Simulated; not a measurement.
# A single-molecule junction: 1,4-phenylene with thiolate ends, between Au (111) faces with pyramids

Aim: how well does this molecule conduct, and through which levels?

The experiment to be reproduced. STM junctions of 1,4-benzenedithiol between gold under a temperature difference gave a thermopower of +8.7 μV/K at room temperature (Reddy et al., Science (2007), as cited in arXiv:1509.02817). A mean conductance of 0.011 G0 was reported over several thousand break junctions of 1,4-benzenedithiol on gold, and other work gave 0.011 to 0.015 G0 (as cited in arXiv:0907.4674).

Program: an electronic-structure code. Level of theory: DFT PBE, plane waves, PAW; relaxation of a junction, electrodes held but for their tips, in the first sound run; inputs show where later runs differ. Results are calculated unless marked as measured.

### Step 1. The starting structure

The cell holds 101 atoms: 89 Au, 2 S, 6 C and 4 H. Cell: a = 8.825 Å, b = 8.825 Å, c = 36.817 Å, α = 90.0°, β = 90.0°, γ = 60.0°. Electrodes: Au (111) 3x3 face with a four-atom pyramid; the apex atoms were set 8.332 Å apart; the free molecule is Sc1ccc(S)cc1. Regions: lower lead, 49 atoms (49 Au); bridge, 12 atoms (2 S, 6 C and 4 H); upper lead, 40 atoms (40 Au). The structure is stacked along c, and the current runs across the ab planes.

### Step 2. Relaxation of the scattering region

The bridge and the electrodes' tips relax, while 81 atoms stay at the lead's spacing, so that the ends still repeat as a lead.

input.yaml reads:

```yaml
crystal:
  lattice:
    - [8.8246926292, 0.0, 0.0]
    - [4.4123463146, 7.6424079975, 0.0]
    - [0.0, 0.0, 36.8166095504]
  atoms:
    - { symbol: Au, position: [0.5, 0.5, 0.0] }
    - { symbol: Au, position: [0.5, 0.833333333, 0.0] }
    - { symbol: Au, position: [0.5, 0.166666667, 0.0] }
    - { symbol: Au, position: [0.833333333, 0.5, 0.0] }
    - { symbol: Au, position: [0.833333333, 0.833333333, 0.0] }
    - { symbol: Au, position: [0.833333333, 0.166666667, 0.0] }
    - { symbol: Au, position: [0.166666667, 0.5, 0.0] }
    - { symbol: Au, position: [0.166666667, 0.833333333, 0.0] }
    - { symbol: Au, position: [0.166666667, 0.166666667, 0.0] }
    - { symbol: Au, position: [0.611111111, 0.611111111, 0.065236238] }
    - { symbol: Au, position: [0.611111111, 0.944444444, 0.065236238] }
    - { symbol: Au, position: [0.611111111, 0.277777778, 0.065236238] }
    - { symbol: Au, position: [0.944444444, 0.611111111, 0.065236238] }
    - { symbol: Au, position: [0.944444444, 0.944444444, 0.065236238] }
    - { symbol: Au, position: [0.944444444, 0.277777778, 0.065236238] }
    - { symbol: Au, position: [0.277777778, 0.611111111, 0.065236238] }
    - { symbol: Au, position: [0.277777778, 0.944444444, 0.065236238] }
    - { symbol: Au, position: [0.277777778, 0.277777778, 0.065236238] }
    - { symbol: Au, position: [0.722222222, 0.722222222, 0.130472477] }
    - { symbol: Au, position: [0.722222222, 0.055555556, 0.130472477] }
    - { symbol: Au, position: [0.722222222, 0.388888889, 0.130472477] }
    - { symbol: Au, position: [0.055555556, 0.722222222, 0.130472477] }
    - { symbol: Au, position: [0.055555556, 0.055555556, 0.130472477] }
    - { symbol: Au, position: [0.055555556, 0.388888889, 0.130472477] }
    - { symbol: Au, position: [0.388888889, 0.722222222, 0.130472477] }
    - { symbol: Au, position: [0.388888889, 0.055555556, 0.130472477] }
    - { symbol: Au, position: [0.388888889, 0.388888889, 0.130472477] }
    - { symbol: Au, position: [0.833333333, 0.833333333, 0.195708715] }
    - { symbol: Au, position: [0.833333333, 0.166666667, 0.195708715] }
    - { symbol: Au, position: [0.833333333, 0.5, 0.195708715] }
[... 65 atom lines left out ...]
    - { symbol: Au, position: [0.055555556, 0.722222222, 0.934763762] }
    - { symbol: Au, position: [0.055555556, 0.055555556, 0.934763762] }
    - { symbol: Au, position: [0.055555556, 0.388888889, 0.934763762] }
    - { symbol: Au, position: [0.388888889, 0.722222222, 0.934763762] }
    - { symbol: Au, position: [0.388888889, 0.055555556, 0.934763762] }
    - { symbol: Au, position: [0.388888889, 0.388888889, 0.934763762] }
kpoints:
  mp_grid: { grid: [2, 2, 1] }
scf:
  occupations: { method: fermi_dirac, width: 0.1 }
hamiltonian:
  xc: pbe
relax:
  constraints:
    - { sites: [0, 1, 2, 3, 4, 5, 6, 7, 8, 9, 10, 11, 12, 13, 14, 15, 16, 17, 18, 19, 20, 21, 22, 23, 24, 25, 26, 27, 28, 29, 30, 31, 32, 33, 34, 35, 36, 37, 38, 39, 40, 41, 42, 43, 44, 65, 66, 67, 68, 69, 70, 71, 72, 73, 74, 75, 76, 77, 78, 79, 80, 81, 82, 83, 84, 85, 86, 87, 88, 89, 90, 91, 92, 93, 94, 95, 96, 97, 98, 99, 100] }
  f_tol: 0.05
  max_steps: 35
```

Started as:

```bash
$ dft run input.yaml --threads 16 --pin off --max-ram 61440MiB --backend cuda --events-out ev --progress --plain --runs-dir out
```

Numbers of over 12 decimals in the logs are rounded to 6 here.

Log:

```text
Warning: the atoms were moved onto the symmetric positions of the space group found under crystal.symmetry.tolerance 1.0e-5 (fractional; no operation is sought that the atoms, as they stand in a round, miss by more than twice it, and no atom is moved by as much as it), and the run uses the moved positions. Before a round's move an operation carried an atom to 1.81e-5 Å from where it should land, the largest such dist [...]
[...]
SCF 1 converged in 8 iterations: F = -1173650.536679 eV  dr2 = 2.91e-5
[...]
relax step   2: F+E_penalty+E_count = -1173651.34298165 eV  Δ(F+E_penalty+E_count) = -8.063e-1 eV  max|allowed force component| = 7.328e-1 eV/Å  Δτ_max = 0.1997 Å  (6 SCF iters, dr2 threshold 9.12e-5 eV, accepted)
[...]
SCF 4 converged in 5 iterations: F = -1173651.597238 eV  dr2 = 9.69e-6
[...]
relax step   5: F+E_penalty+E_count = -1173651.61025367 eV  Δ(F+E_penalty+E_count) = -1.302e-2 eV  max|allowed force component| = 3.916e-2 eV/Å  Δτ_max = 0.0592 Å  (5 SCF iters, dr2 threshold 7.05e-6 eV, accepted)
[...]
SCF 7 converged in 7 iterations: F = -1173651.612392 eV  dr2 = 4.43e-8
[...]
relax step   8: F+E_penalty+E_count = -1173651.61491279 eV  Δ(F+E_penalty+E_count) = -2.521e-3 eV  max|allowed force component| = 4.143e-2 eV/Å  Δτ_max = 0.1194 Å  (9 SCF iters, accepted)
[...]
relax step  11: F+E_penalty+E_count = -1173651.62027139 eV  Δ(F+E_penalty+E_count) = -1.955e-3 eV  max|allowed force component| = 6.687e-2 eV/Å  Δτ_max = 0.0906 Å  (5 SCF iters, dr2 threshold 5.83e-6 eV, accepted)
[...]
SCF 13 converged in 5 iterations: F = -1173651.622108 eV  dr2 = 1.31e-6
[...]
relax step  14: F+E_penalty+E_count = -1173651.62366911 eV  Δ(F+E_penalty+E_count) = -1.561e-3 eV  max|allowed force component| = 6.862e-2 eV/Å  Δτ_max = 0.0311 Å  (5 SCF iters, dr2 threshold 8.39e-6 eV, accepted)
[...]
SCF converged after 8 iterations
[...]
- { symbol: Au, position: [0.611111, 0.944444, 0.260945] }
    - { symbol: Au, position: [0.611111, 0.277777778, 0.260945] }
    - { symbol: Au, position: [0.611111111, 0.611111111, 0.260945] }
    - { symbol: Au, position: [0.385973, 0.380112, 0.319547] }
    - { symbol: Au, position: [0.715946, 0.396022, 0.322152] }
    - { symbol: Au, position: [0.394001, 0.726274, 0.321066] }
    - { symbol: Au, position: [0.479684, 0.501119, 0.377633] }
    - { symbol: S, position: [0.335841, 0.468404, 0.426508] }
    - { symbol: C, position: [0.430447, 0.487021, 0.466369] }
    - { symbol: C, position: [0.577447, 0.510322, 0.467627] }
    - { symbol: C, position: [0.645497, 0.523242, 0.500515] }
    - { symbol: C, position: [0.569553, 0.512979, 0.533631] }
    - { symbol: C, position: [0.422553, 0.489678, 0.532373] }
    - { symbol: C, position: [0.354503, 0.476758, 0.499485] }
    - { symbol: S, position: [0.664159, 0.531596, 0.573492] }
    - { symbol: H, position: [0.637722, 0.517558, 0.442247] }
    - { symbol: H, position: [0.758971, 0.541391, 0.501143] }
    - { symbol: H, position: [0.362278, 0.482442, 0.557753] }
    - { symbol: H, position: [0.241029, 0.458609, 0.498857] }
    - { symbol: Au, position: [0.520316, 0.498881, 0.622367] }
    - { symbol: Au, position: [0.614027, 0.619888, 0.680453] }
    - { symbol: Au, position: [0.284054, 0.603978, 0.677848] }
    - { symbol: Au, position: [0.605999, 0.273726, 0.678934] }
    - { symbol: Au, position: [0.388889, 0.388889, 0.739055] }
    - { symbol: Au, position: [0.388889, 0.722222222, 0.739055] }
    - { symbol: Au, position: [0.388889, 0.055556, 0.739055] }
    - { symbol: Au, position: [0.722222, 0.388889, 0.739055] }
    - { symbol: Au, position: [0.722222, 0.722222222, 0.739055] }
    - { symbol: Au, position: [0.722222, 0.055556, 0.739055] }
    - { symbol: Au, position: [0.055556, 0.388889, 0.739055] }
    - { symbol: Au, position: [0.055556, 0.722222222, 0.739055] }
    - { symbol: Au, position: [0.055556, 0.055556, 0.739055] }
    - { symbol: Au, position: [0.500000, 0.500000, 0.804291285] }
    - { symbol: Au, position: [0.500000, 0.833333, 0.804291285] }
    - { symbol: Au, position: [0.5, 0.166667, 0.804291285] }
    - { symbol: Au, position: [0.833333, 0.500000, 0.804291285] }
    - { symbol: Au, position: [0.833333, 0.833333, 0.804291285] }
    - { symbol: Au, position: [0.833333, 0.166667, 0.804291285] }
    - { symbol: Au, position: [0.166667, 0.500000, 0.804291285] }
    - { symbol: Au, position: [0.166667, 0.833333, 0.804291285] }
    - { symbol: Au, position: [0.166667, 0.166667, 0.804291285] }
    - { symbol: Au, position: [0.611111111, 0.611111111, 0.869528] }
    - { symbol: Au, position: [0.611111, 0.944444, 0.869528] }
    - { symbol: Au, position: [0.611111, 0.277777778, 0.869528] }
    - { symbol: Au, position: [0.944444, 0.611111111, 0.869528] }
    - { symbol: Au, position: [0.944444, 0.944444, 0.869528] }
    - { symbol: Au, position: [0.944444, 0.277777778, 0.869528] }
    - { symbol: Au, position: [0.277778, 0.611111111, 0.869528] }
    - { symbol: Au, position: [0.277778, 0.944444, 0.869528] }
    - { symbol: Au, position: [0.277778, 0.277777778, 0.869528] }
    - { symbol: Au, position: [0.722222, 0.722222222, 0.934764] }
    - { symbol: Au, position: [0.722222, 0.055556, 0.934764] }
    - { symbol: Au, position: [0.722222, 0.388889, 0.934764] }
    - { symbol: Au, position: [0.055556, 0.722222222, 0.934764] }
    - { symbol: Au, position: [0.055556, 0.055556, 0.934764] }
    - { symbol: Au, position: [0.055556, 0.388889, 0.934764] }
    - { symbol: Au, position: [0.388889, 0.722222222, 0.934764] }
    - { symbol: Au, position: [0.388889, 0.055556, 0.934764] }
    - { symbol: Au, position: [0.388889, 0.388889, 0.934764] }
```

Elapsed: 31 s, on 1 × NVIDIA GB200 with 16 threads of Arm Neoverse V2, shared host; peak memory 2.1 GiB; 97 s of CPU time.

This run has no spin polarisation although its electron count is odd.

The steps of the relaxation:

```
step  energy less that of the first step (eV)  largest force component (eV/Å)
   1                                   0.0000                          1.2081
   2                                  -0.8063                          0.7328
   3                                  -1.0242                          0.3250
   4                                  -1.0606                          0.1893
   5                                  -1.0736                          0.0392
   6                                  -1.0736                          0.0394
   7                                  -1.0757                          0.0243
   8                                  -1.0782                          0.0414
   9                                  -1.0799                          0.0757
  10                                  -1.0816                          0.0764
  11                                  -1.0836                          0.0669
  12                                  -1.0846                          0.1087
  13                                  -1.0854                          0.0998
  14                                  -1.0870                          0.0686
  15                                  -1.0897                          0.0416
```

The atoms that moved most (Å):

```
atom      dx      dy      dz  length
 H60   0.005  -0.883   0.148   0.895
 H58  -0.005   0.883  -0.148   0.895
 S57   0.042  -0.605   0.057   0.609
 S50  -0.042   0.605  -0.057   0.609
 C55  -0.010  -0.497   0.072   0.503
 C52   0.010   0.497  -0.072   0.503
 H61   0.011  -0.405   0.030   0.407
 H59  -0.011   0.405  -0.030   0.407
```

This step gave:

```
energy at zero smearing : -1173650.8801 eV
```

The largest force component on a free atom ends at 0.042 eV/Å, under the limit of 0.05. The apex atoms end 9.02 Å apart, and their nearest bridge atoms lie at 2.30 Å (Au–S) and 2.30 Å (Au–S).

(Part 1 of 3 ends here.)

[Logs are printed without paths, hosts, clocks, repeated set-up lines and the standing remarks that a program may print on its own settings, such as how far it seeks lower states.]

[Hosts, paths, dates, database ids (printed as entryN), source tags and the programs' standing remarks are cut or masked in the printed files.]
